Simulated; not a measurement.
# Collinear magnetic orders of Ti2FeS4 (Heideite)

A self-consistent run ends on one state, which hangs on the start. Several orders of Ti2FeS4 (Heideite) are therefore started and their energies compared.

Method: PBEsol with U = 4.5 eV on Fe d and U = 3 eV on Ti d; plane-wave spin-polarised DFT, collinear, default PAW files, self-consistent single point.

Most raw output is cut from this account.

The database entry behind the starting cell has ideal inner coordinates that were not refined, so it need not match the best structure at ambient conditions.

## Step 1: Set-up

Symmetry: C2/m, No. 12, monoclinic system. Conventional cell: a = 13.340 Å, b = 3.437 Å, c = 5.953 Å, α = 90.00°, β = 116.40°, γ = 90.00°. Nearest to Ti lie 6 S at 2.48 Å. Fe has 6 S at 2.48 to 2.49 Å nearest. Nearest to S lie 3 Ti at 2.48 Å and 2 Fe at 2.48 Å. Nearest to S lie 3 Ti at 2.48 Å and 1 Fe at 2.49 Å. Farther neighbours and most contacts between anions are not listed.

## Step 2: Order 1, typed as ferro +++

A self-consistent run from these starting moments shows which magnetic state they lead to.

All moments start parallel, the simplest order.

The input, input.yaml:

```yaml
crystal:
  lattice:
    - [6.6697945058, -1.7185, 0.0]
    - [6.6697945058, 1.7185, 0.0]
    - [-2.6473131945, 0.0, 5.3319735418]
  atoms:
    - { symbol: Ti, position: [0.25, 0.25, 0.25], spin: 1.0 }
    - { symbol: Ti, position: [0.75, 0.75, 0.75], spin: 1.0 }
    - { symbol: Fe, position: [0.0, 0.0, 0.0], spin: 4.0 }
    - { symbol: S, position: [0.375, 0.375, 0.04167] }
    - { symbol: S, position: [0.625, 0.625, 0.95833] }
    - { symbol: S, position: [0.875, 0.875, 0.54167] }
    - { symbol: S, position: [0.125, 0.125, 0.45833] }
magnetization:
  spin_polarized: true
kpoints:
  mp_grid: { grid: [8, 8, 6] }
hamiltonian:
  xc: pbesol
  hubbard:
    sites:
      - { species: Fe, l: d, u_eff: 4.5 }
      - { species: Ti, l: d, u_eff: 3.0 }
scf:
  occupations: { method: fermi_dirac, width: 0.02 }
checkpoint:
  write: ground.run
  compress: false
  write_wavefunctions: false
  write_every: 100000
```

Command:

```console
dft run input.yaml --threads 8 --pin off --max-ram 15360MiB --backend cpu --events-out ev --progress --plain --runs-dir out
```

The job ended after 5 min (8 threads of Intel Xeon at 2.70GHz, shared host; peak memory 3.2 GiB; 35 min of CPU time).

Site moment by atom:

| atom | site moment (μB) |
| --- | --- |
| Ti1 | 0.85 |
| Ti2 | 0.85 |
| Fe3 | 3.48 |
| S4 | 0.04 |
| S5 | 0.04 |
| S6 | 0.01 |
| S7 | 0.01 |

The run ends ferromagnetic, with moments up to 3.48 μB.

## Step 3: Start 2: antiferro q=(0,1/2,0) +−+−+−

Wavevectors q are in fractions of the reciprocal vectors of the first cell as typed.

Now an order with opposed moments, at the same cutoff and smearing.

To compare like with like, the orbital state of the lowest run so far is carried over.

This order needs a doubled cell of 14 atoms.

The input, input.yaml:

```yaml
crystal:
  lattice:
    - [6.6697945058, -1.7185, 0.0]
    - [13.3395890116, 3.437, 0.0]
    - [-2.6473131945, 0.0, 5.3319735418]
  atoms:
    - { symbol: Ti, position: [0.25, 0.125, 0.25], spin: 1.0 }
    - { symbol: Ti, position: [0.25, 0.625, 0.25], spin: -1.0 }
    - { symbol: Ti, position: [0.75, 0.375, 0.75], spin: 1.0 }
    - { symbol: Ti, position: [0.75, 0.875, 0.75], spin: -1.0 }
    - { symbol: Fe, position: [0.0, 0.0, 0.0], spin: 4.0 }
    - { symbol: Fe, position: [0.0, 0.5, 0.0], spin: -4.0 }
    - { symbol: S, position: [0.375, 0.1875, 0.04167] }
    - { symbol: S, position: [0.375, 0.6875, 0.04167] }
    - { symbol: S, position: [0.625, 0.3125, 0.95833] }
    - { symbol: S, position: [0.625, 0.8125, 0.95833] }
    - { symbol: S, position: [0.875, 0.4375, 0.54167] }
    - { symbol: S, position: [0.875, 0.9375, 0.54167] }
    - { symbol: S, position: [0.125, 0.0625, 0.45833] }
    - { symbol: S, position: [0.125, 0.5625, 0.45833] }
magnetization:
  spin_polarized: true
kpoints:
  mp_grid: { grid: [8, 4, 6] }
hamiltonian:
  xc: pbesol
  hubbard:
    occupation_matrices:
      a0_more:
        matrix:
          - [0.6632, 0.0159, 0.1836, 0.0393, 0.301]
          - [0.0159, 0.2447, 0.0369, 0.089, 0.0275]
          - [0.1836, 0.0369, 0.3206, 0.029, 0.0203]
          - [0.0393, 0.089, 0.029, 0.2353, 0.0615]
          - [0.301, 0.0275, 0.0203, 0.0615, 0.4034]
      a0_less:
        matrix:
          - [0.0842, -0.0223, -0.0025, -0.0253, -0.0091]
          - [-0.0223, 0.1823, 0.0065, 0.0756, -0.0026]
          - [-0.0025, 0.0065, 0.2085, 0.0024, -0.0741]
          - [-0.0253, 0.0756, 0.0024, 0.1731, -0.0008]
          - [-0.0091, -0.0026, -0.0741, -0.0008, 0.1299]
      a1_more:
        matrix:
          - [0.6632, 0.0159, -0.1836, 0.0393, -0.301]
          - [0.0159, 0.2447, -0.0369, 0.089, -0.0275]
          - [-0.1836, -0.0369, 0.3206, -0.029, 0.0203]
          - [0.0393, 0.089, -0.029, 0.2353, -0.0615]
          - [-0.301, -0.0275, 0.0203, -0.0615, 0.4034]
      a1_less:
        matrix:
          - [0.0842, -0.0223, 0.0025, -0.0253, 0.0091]
          - [-0.0223, 0.1823, -0.0065, 0.0756, 0.0026]
          - [0.0025, -0.0065, 0.2085, -0.0024, -0.0741]
          - [-0.0253, 0.0756, -0.0024, 0.1731, 0.0008]
          - [0.0091, 0.0026, -0.0741, 0.0008, 0.1299]
      a2_more:
        matrix:
          - [0.9889, 0.0019, 0.0, 0.0012, 0.0]
          - [0.0019, 0.992, 0.0, 0.0051, 0.0]
          - [0.0, 0.0, 0.9963, 0.0, -0.0004]
          - [0.0012, 0.0051, 0.0, 0.9885, 0.0]
          - [0.0, 0.0, -0.0004, 0.0, 0.9871]
      a2_less:
        matrix:
          - [0.1868, -0.0082, 0.0, -0.0563, 0.0]
          - [-0.0082, 0.1807, 0.0, -0.3171, 0.0]
          - [0.0, 0.0, 0.0447, 0.0, 0.0238]
          - [-0.0563, -0.3171, 0.0, 0.8194, 0.0]
          - [0.0, 0.0, 0.0238, 0.0, 0.1421]
    sites:
      - { site: 0, l: d, u_eff: 3.0, starting_ns: [{ spin: up, occupation_matrix: a0_more }, { spin: down, occupation_matrix: a0_less }] }
      - { site: 1, l: d, u_eff: 3.0, starting_ns: [{ spin: up, occupation_matrix: a0_less }, { spin: down, occupation_matrix: a0_more }] }
      - { site: 2, l: d, u_eff: 3.0, starting_ns: [{ spin: up, occupation_matrix: a1_more }, { spin: down, occupation_matrix: a1_less }] }
      - { site: 3, l: d, u_eff: 3.0, starting_ns: [{ spin: up, occupation_matrix: a1_less }, { spin: down, occupation_matrix: a1_more }] }
      - { site: 4, l: d, u_eff: 4.5, starting_ns: [{ spin: up, occupation_matrix: a2_more }, { spin: down, occupation_matrix: a2_less }] }
      - { site: 5, l: d, u_eff: 4.5, starting_ns: [{ spin: up, occupation_matrix: a2_less }, { spin: down, occupation_matrix: a2_more }] }
scf:
  occupations: { method: fermi_dirac, width: 0.02 }
  lower_state_search: "off"
checkpoint:
  write: ground.run
  compress: false
  write_wavefunctions: false
  write_every: 100000
```

Run time: 1.8 min. Hardware: 8 threads; peak memory 3.3 GiB; 14 min of CPU time.

Site moment by atom:

| atom | site moment (μB) |
| --- | --- |
| Ti1 | 0.73 |
| Ti2 | -0.73 |
| Ti3 | 0.75 |
| Ti4 | -0.75 |
| Fe5 | 3.44 |
| Fe6 | -3.44 |
| S7 | -0.01 |
| S8 | 0.01 |
| S9 | 0.00 |
| S10 | 0.00 |
| S11 | -0.04 |
| S12 | 0.04 |
| S13 | 0.02 |
| S14 | -0.02 |

The run ends antiferromagnetic, with moments up to 3.44 μB, 5.33 meV an atom below the first run in free energy.

## Step 4: Start 3: antiferro q=(0,1/2,1/2) +−−++−

The density is converged from the given moments; the state reached depends on that start.

The shells start from the occupation matrices of the lowest run so far, in the hope that the orders share one orbital state.

The cell is doubled to 14 atoms to hold this order.

This run holds the same structure in another cell (c 5.953 → 6.897 Å, α 115.5 → 51.2°, β 115.5 → 59.8°).

The input, input.yaml:

```yaml
crystal:
  lattice:
    - [6.6697945058, -1.7185, 0.0]
    - [13.3395890116, 3.437, 0.0]
    - [4.0224813113, 1.7185, 5.3319735418]
  atoms:
    - { symbol: Ti, position: [0.25, 0.0, 0.25], spin: 1.0 }
    - { symbol: Ti, position: [0.25, 0.5, 0.25], spin: -1.0 }
    - { symbol: Ti, position: [0.75, 0.0, 0.75], spin: -1.0 }
    - { symbol: Ti, position: [0.75, 0.5, 0.75], spin: 1.0 }
    - { symbol: Fe, position: [0.0, 0.0, 0.0], spin: 4.0 }
    - { symbol: Fe, position: [0.0, 0.5, 0.0], spin: -4.0 }
    - { symbol: S, position: [0.375, 0.166665, 0.04167] }
    - { symbol: S, position: [0.375, 0.666665, 0.04167] }
    - { symbol: S, position: [0.625, 0.833335, 0.95833] }
    - { symbol: S, position: [0.625, 0.333335, 0.95833] }
    - { symbol: S, position: [0.875, 0.166665, 0.54167] }
    - { symbol: S, position: [0.875, 0.666665, 0.54167] }
    - { symbol: S, position: [0.125, 0.833335, 0.45833] }
    - { symbol: S, position: [0.125, 0.333335, 0.45833] }
magnetization:
  spin_polarized: true
kpoints:
  mp_grid: { grid: [8, 5, 5] }
hamiltonian:
  xc: pbesol
  hubbard:
    occupation_matrices:
      a0_more:
        matrix:
          - [0.7166, 0.0152, 0.1733, 0.0616, 0.2795]
          - [0.0152, 0.2184, 0.0305, 0.0969, 0.0243]
          - [0.1733, 0.0305, 0.29, 0.0263, -0.0049]
          - [0.0616, 0.0969, 0.0263, 0.232, 0.0601]
          - [0.2795, 0.0243, -0.0049, 0.0601, 0.3256]
      a0_less:
        matrix:
          - [0.0975, -0.0241, -0.0018, -0.0309, -0.015]
          - [-0.0241, 0.2045, 0.0068, 0.0705, -0.0059]
          - [-0.0018, 0.0068, 0.2246, 0.0041, -0.0759]
          - [-0.0309, 0.0705, 0.0041, 0.1905, -0.0018]
          - [-0.015, -0.0059, -0.0759, -0.0018, 0.1494]
      a1_more:
        matrix:
          - [0.7002, -0.0032, -0.1677, 0.0743, -0.2896]
          - [-0.0032, 0.2164, -0.0215, 0.09, -0.0089]
          - [-0.1677, -0.0215, 0.3018, -0.0341, 0.0081]
          - [0.0743, 0.09, -0.0341, 0.2379, -0.073]
          - [-0.2896, -0.0089, 0.0081, -0.073, 0.3436]
      a1_less:
        matrix:
          - [0.0947, -0.0298, -0.0003, -0.0288, 0.0151]
          - [-0.0298, 0.2047, -0.0099, 0.0746, 0.0049]
          - [-0.0003, -0.0099, 0.2135, -0.0013, -0.0804]
          - [-0.0288, 0.0746, -0.0013, 0.1831, -0.0004]
          - [0.0151, 0.0049, -0.0804, -0.0004, 0.1528]
      a2_more:
        matrix:
          - [0.9876, 0.0015, 0.0001, 0.0018, -0.0004]
          - [0.0015, 0.9922, 0.0001, 0.0051, 0.0001]
          - [0.0001, 0.0001, 0.9961, -0.0004, -0.0008]
          - [0.0018, 0.0051, -0.0004, 0.9874, 0.0]
          - [-0.0004, 0.0001, -0.0008, 0.0, 0.9856]
      a2_less:
        matrix:
          - [0.2095, -0.0226, 0.0011, -0.0284, 0.0028]
          - [-0.0226, 0.1125, -0.0145, -0.2226, 0.0045]
          - [0.0011, -0.0145, 0.0491, 0.0645, 0.0195]
          - [-0.0284, -0.2226, 0.0645, 0.891, -0.0019]
          - [0.0028, 0.0045, 0.0195, -0.0019, 0.14]
    sites:
      - { site: 0, l: d, u_eff: 3.0, starting_ns: [{ spin: up, occupation_matrix: a0_more }, { spin: down, occupation_matrix: a0_less }] }
      - { site: 1, l: d, u_eff: 3.0, starting_ns: [{ spin: up, occupation_matrix: a0_less }, { spin: down, occupation_matrix: a0_more }] }
      - { site: 2, l: d, u_eff: 3.0, starting_ns: [{ spin: up, occupation_matrix: a1_less }, { spin: down, occupation_matrix: a1_more }] }
      - { site: 3, l: d, u_eff: 3.0, starting_ns: [{ spin: up, occupation_matrix: a1_more }, { spin: down, occupation_matrix: a1_less }] }
      - { site: 4, l: d, u_eff: 4.5, starting_ns: [{ spin: up, occupation_matrix: a2_more }, { spin: down, occupation_matrix: a2_less }] }
      - { site: 5, l: d, u_eff: 4.5, starting_ns: [{ spin: up, occupation_matrix: a2_less }, { spin: down, occupation_matrix: a2_more }] }
scf:
  occupations: { method: fermi_dirac, width: 0.02 }
  lower_state_search: "off"
checkpoint:
  write: ground.run
  compress: false
  write_wavefunctions: false
  write_every: 100000
```

It took 2.1 min on 8 threads; peak memory 3.4 GiB; 16 min of CPU time.

Site moment by atom:

| atom | site moment (μB) |
| --- | --- |
| Ti1 | 0.71 |
| Ti2 | -0.71 |
| Ti3 | -0.77 |
| Ti4 | 0.77 |
| Fe5 | 3.43 |
| Fe6 | -3.43 |
| S7 | -0.01 |
| S8 | 0.01 |
| S9 | 0.00 |
| S10 | 0.00 |
| S11 | 0.03 |
| S12 | -0.03 |
| S13 | 0.02 |
| S14 | -0.02 |

The run ends antiferromagnetic, with moments up to 3.43 μB, 7.16 meV an atom below the first run in free energy.

## Step 5: Start 4: antiferro q=(0,0,1/2) +−+−+−

To compare like with like, the orbital state of the lowest run so far is carried over.

The cell is doubled to 14 atoms to hold this order.

This run holds the same structure in another cell (b 13.775 → 6.888 Å, c 6.897 → 11.906 Å, α 51.2 → 115.5°, β 59.8 → 115.5°).

The input, input.yaml:

```yaml
crystal:
  lattice:
    - [6.6697945058, -1.7185, 0.0]
    - [6.6697945058, 1.7185, 0.0]
    - [-5.294626389, 0.0, 10.6639470836]
  atoms:
    - { symbol: Ti, position: [0.25, 0.25, 0.125], spin: 1.0 }
    - { symbol: Ti, position: [0.25, 0.25, 0.625], spin: -1.0 }
    - { symbol: Ti, position: [0.75, 0.75, 0.375], spin: 1.0 }
    - { symbol: Ti, position: [0.75, 0.75, 0.875], spin: -1.0 }
    - { symbol: Fe, position: [0.0, 0.0, 0.0], spin: 4.0 }
    - { symbol: Fe, position: [0.0, 0.0, 0.5], spin: -4.0 }
    - { symbol: S, position: [0.375, 0.375, 0.020835] }
    - { symbol: S, position: [0.375, 0.375, 0.520835] }
    - { symbol: S, position: [0.625, 0.625, 0.479165] }
    - { symbol: S, position: [0.625, 0.625, 0.979165] }
    - { symbol: S, position: [0.875, 0.875, 0.270835] }
    - { symbol: S, position: [0.875, 0.875, 0.770835] }
    - { symbol: S, position: [0.125, 0.125, 0.229165] }
    - { symbol: S, position: [0.125, 0.125, 0.729165] }
magnetization:
  spin_polarized: true
kpoints:
  mp_grid: { grid: [8, 8, 3] }
hamiltonian:
  xc: pbesol
  hubbard:
    occupation_matrices:
      a0_more:
        matrix:
          - [0.6004, -0.0188, 0.1873, 0.0727, 0.3196]
          - [-0.0188, 0.2201, 0.0226, 0.0958, 0.0128]
          - [0.1873, 0.0226, 0.315, 0.0493, 0.0422]
          - [0.0727, 0.0958, 0.0493, 0.2251, 0.0689]
          - [0.3196, 0.0128, 0.0422, 0.0689, 0.4115]
      a0_less:
        matrix:
          - [0.1011, -0.0245, -0.0033, -0.0326, -0.0163]
          - [-0.0245, 0.2053, 0.0085, 0.0699, -0.0052]
          - [-0.0033, 0.0085, 0.2259, -0.0048, -0.0788]
          - [-0.0326, 0.0699, -0.0048, 0.1936, 0.0092]
          - [-0.0163, -0.0052, -0.0788, 0.0092, 0.1481]
      a1_more:
        matrix:
          - [0.7353, 0.0019, -0.1552, 0.0866, -0.2712]
          - [0.0019, 0.2159, -0.0256, 0.0871, -0.0055]
          - [-0.1552, -0.0256, 0.2869, -0.0352, -0.0152]
          - [0.0866, 0.0871, -0.0352, 0.2527, -0.0715]
          - [-0.2712, -0.0055, -0.0152, -0.0715, 0.3246]
      a1_less:
        matrix:
          - [0.0912, -0.0312, 0.0044, -0.0253, 0.0103]
          - [-0.0312, 0.2058, -0.0038, 0.0767, 0.0007]
          - [0.0044, -0.0038, 0.2139, 0.0023, -0.0762]
          - [-0.0253, 0.0767, 0.0023, 0.1782, 0.0006]
          - [0.0103, 0.0007, -0.0762, 0.0006, 0.1463]
      a2_more:
        matrix:
          - [0.9876, 0.002, 0.0001, 0.0013, -0.0002]
          - [0.002, 0.9918, 0.0, 0.0049, 0.0]
          - [0.0001, 0.0, 0.996, 0.0, -0.0009]
          - [0.0013, 0.0049, 0.0, 0.9872, -0.0001]
          - [-0.0002, 0.0, -0.0009, -0.0001, 0.9851]
      a2_less:
        matrix:
          - [0.2115, -0.0391, -0.0016, -0.0252, 0.0027]
          - [-0.0391, 0.0872, 0.0008, -0.1399, 0.0016]
          - [-0.0016, 0.0008, 0.0429, -0.0029, 0.016]
          - [-0.0252, -0.1399, -0.0029, 0.9352, 0.0019]
          - [0.0027, 0.0016, 0.016, 0.0019, 0.1356]
    sites:
      - { site: 0, l: d, u_eff: 3.0, starting_ns: [{ spin: up, occupation_matrix: a0_more }, { spin: down, occupation_matrix: a0_less }] }
      - { site: 1, l: d, u_eff: 3.0, starting_ns: [{ spin: up, occupation_matrix: a0_less }, { spin: down, occupation_matrix: a0_more }] }
      - { site: 2, l: d, u_eff: 3.0, starting_ns: [{ spin: up, occupation_matrix: a1_more }, { spin: down, occupation_matrix: a1_less }] }
      - { site: 3, l: d, u_eff: 3.0, starting_ns: [{ spin: up, occupation_matrix: a1_less }, { spin: down, occupation_matrix: a1_more }] }
      - { site: 4, l: d, u_eff: 4.5, starting_ns: [{ spin: up, occupation_matrix: a2_more }, { spin: down, occupation_matrix: a2_less }] }
      - { site: 5, l: d, u_eff: 4.5, starting_ns: [{ spin: up, occupation_matrix: a2_less }, { spin: down, occupation_matrix: a2_more }] }
scf:
  occupations: { method: fermi_dirac, width: 0.02 }
  lower_state_search: "off"
checkpoint:
  write: ground.run
  compress: false
  write_wavefunctions: false
  write_every: 100000
```

Wall time 2.2 min (8 threads); peak memory 3.4 GiB.

The run ends antiferromagnetic, with moments up to 3.44 μB, 9.45 meV an atom below the first run in free energy.

## Step 6: Run 5 (antiferro q=(0,0,1/2) +−−+−+)

To compare like with like, the orbital state of the lowest run so far is carried over.

This order needs a doubled cell of 14 atoms.

The input, input.yaml:

```yaml
crystal:
  lattice:
    - [6.6697945058, -1.7185, 0.0]
    - [6.6697945058, 1.7185, 0.0]
    - [-5.294626389, 0.0, 10.6639470836]
  atoms:
    - { symbol: Ti, position: [0.25, 0.25, 0.125], spin: 1.0 }
    - { symbol: Ti, position: [0.25, 0.25, 0.625], spin: -1.0 }
    - { symbol: Ti, position: [0.75, 0.75, 0.375], spin: -1.0 }
    - { symbol: Ti, position: [0.75, 0.75, 0.875], spin: 1.0 }
    - { symbol: Fe, position: [0.0, 0.0, 0.0], spin: -4.0 }
    - { symbol: Fe, position: [0.0, 0.0, 0.5], spin: 4.0 }
    - { symbol: S, position: [0.375, 0.375, 0.020835] }
    - { symbol: S, position: [0.375, 0.375, 0.520835] }
    - { symbol: S, position: [0.625, 0.625, 0.479165] }
    - { symbol: S, position: [0.625, 0.625, 0.979165] }
    - { symbol: S, position: [0.875, 0.875, 0.270835] }
    - { symbol: S, position: [0.875, 0.875, 0.770835] }
    - { symbol: S, position: [0.125, 0.125, 0.229165] }
    - { symbol: S, position: [0.125, 0.125, 0.729165] }
magnetization:
  spin_polarized: true
kpoints:
  mp_grid: { grid: [8, 8, 3] }
hamiltonian:
  xc: pbesol
  hubbard:
    occupation_matrices:
      a0_more:
        matrix:
          - [0.639, -0.0015, 0.1798, 0.0573, 0.309]
          - [-0.0015, 0.2407, 0.0307, 0.0894, 0.0249]
          - [0.1798, 0.0307, 0.3149, 0.0367, 0.029]
          - [0.0573, 0.0894, 0.0367, 0.2286, 0.0688]
          - [0.309, 0.0249, 0.029, 0.0688, 0.3877]
      a0_less:
        matrix:
          - [0.0963, -0.0182, -0.0022, -0.029, -0.0173]
          - [-0.0182, 0.187, 0.0075, 0.074, -0.0067]
          - [-0.0022, 0.0075, 0.2169, 0.0016, -0.0792]
          - [-0.029, 0.074, 0.0016, 0.1885, 0.005]
          - [-0.0173, -0.0067, -0.0792, 0.005, 0.1504]
      a1_more:
        matrix:
          - [0.573, 0.017, -0.1979, 0.0157, -0.3248]
          - [0.017, 0.2346, -0.0378, 0.0773, -0.031]
          - [-0.1979, -0.0378, 0.3328, -0.0219, 0.0546]
          - [0.0157, 0.0773, -0.0219, 0.2229, -0.0421]
          - [-0.3248, -0.031, 0.0546, -0.0421, 0.431]
      a1_less:
        matrix:
          - [0.1019, -0.0256, 0.0034, -0.0332, 0.0167]
          - [-0.0256, 0.196, -0.0093, 0.0821, 0.0048]
          - [0.0034, -0.0093, 0.225, -0.0023, -0.0766]
          - [-0.0332, 0.0821, -0.0023, 0.1804, -0.004]
          - [0.0167, 0.0048, -0.0766, -0.004, 0.1531]
      a2_more:
        matrix:
          - [0.9878, 0.002, 0.0, 0.0012, 0.0011]
          - [0.002, 0.9918, -0.0004, 0.0052, -0.0005]
          - [0.0, -0.0004, 0.9959, 0.0009, -0.0007]
          - [0.0012, 0.0052, 0.0009, 0.9875, -0.0001]
          - [0.0011, -0.0005, -0.0007, -0.0001, 0.9859]
      a2_less:
        matrix:
          - [0.2011, -0.0239, -0.0039, -0.0328, -0.0099]
          - [-0.0239, 0.129, 0.0459, -0.2377, -0.0111]
          - [-0.0039, 0.0459, 0.0809, -0.1654, 0.0194]
          - [-0.0328, -0.2377, -0.1654, 0.8481, 0.0228]
          - [-0.0099, -0.0111, 0.0194, 0.0228, 0.1475]
    sites:
      - { site: 0, l: d, u_eff: 3.0, starting_ns: [{ spin: up, occupation_matrix: a0_more }, { spin: down, occupation_matrix: a0_less }] }
      - { site: 1, l: d, u_eff: 3.0, starting_ns: [{ spin: up, occupation_matrix: a0_less }, { spin: down, occupation_matrix: a0_more }] }
      - { site: 2, l: d, u_eff: 3.0, starting_ns: [{ spin: up, occupation_matrix: a1_less }, { spin: down, occupation_matrix: a1_more }] }
      - { site: 3, l: d, u_eff: 3.0, starting_ns: [{ spin: up, occupation_matrix: a1_more }, { spin: down, occupation_matrix: a1_less }] }
      - { site: 4, l: d, u_eff: 4.5, starting_ns: [{ spin: up, occupation_matrix: a2_less }, { spin: down, occupation_matrix: a2_more }] }
      - { site: 5, l: d, u_eff: 4.5, starting_ns: [{ spin: up, occupation_matrix: a2_more }, { spin: down, occupation_matrix: a2_less }] }
scf:
  occupations: { method: fermi_dirac, width: 0.02 }
  lower_state_search: "off"
checkpoint:
  write: ground.run
  compress: false
  write_wavefunctions: false
  write_every: 100000
```

It took 7.9 min on 8 threads; peak memory 6.1 GiB.

Residual by cycle:

cycle, log10 residual and a bar from the least value:
```
        1        1.7 ##############################
        5       -0.9 #####################
        9       -3.3 ##############
       14       -4.5 #########
       18       -5.3 #######
       22       -5.9 #####
       26       -6.1 ####
       30       -6.3 ####
       34       -5.7 #####
       39       -5.1 ########
       43       -6.2 ####
       47       -7.4
```

The run was cut off at its time limit.

After 47 cycles the residual stands at 4.1e-8.

(Part 1 of 2 ends here.)

[Logs and program files are shortened in this print: banners, set-up blocks, solver, clock and traceback lines can be left out without a mark of their own.]

[Logs are printed without paths, hosts, clocks, repeated set-up lines and the standing remarks that a program may print on its own settings, such as how far it seeks lower states.]

[Hosts, paths, dates, database ids (printed as entryN), source tags and the programs' standing remarks are cut or masked in the printed files.]

[Where a cell is said to come from a database of computed structures, the database is the Materials Project.]
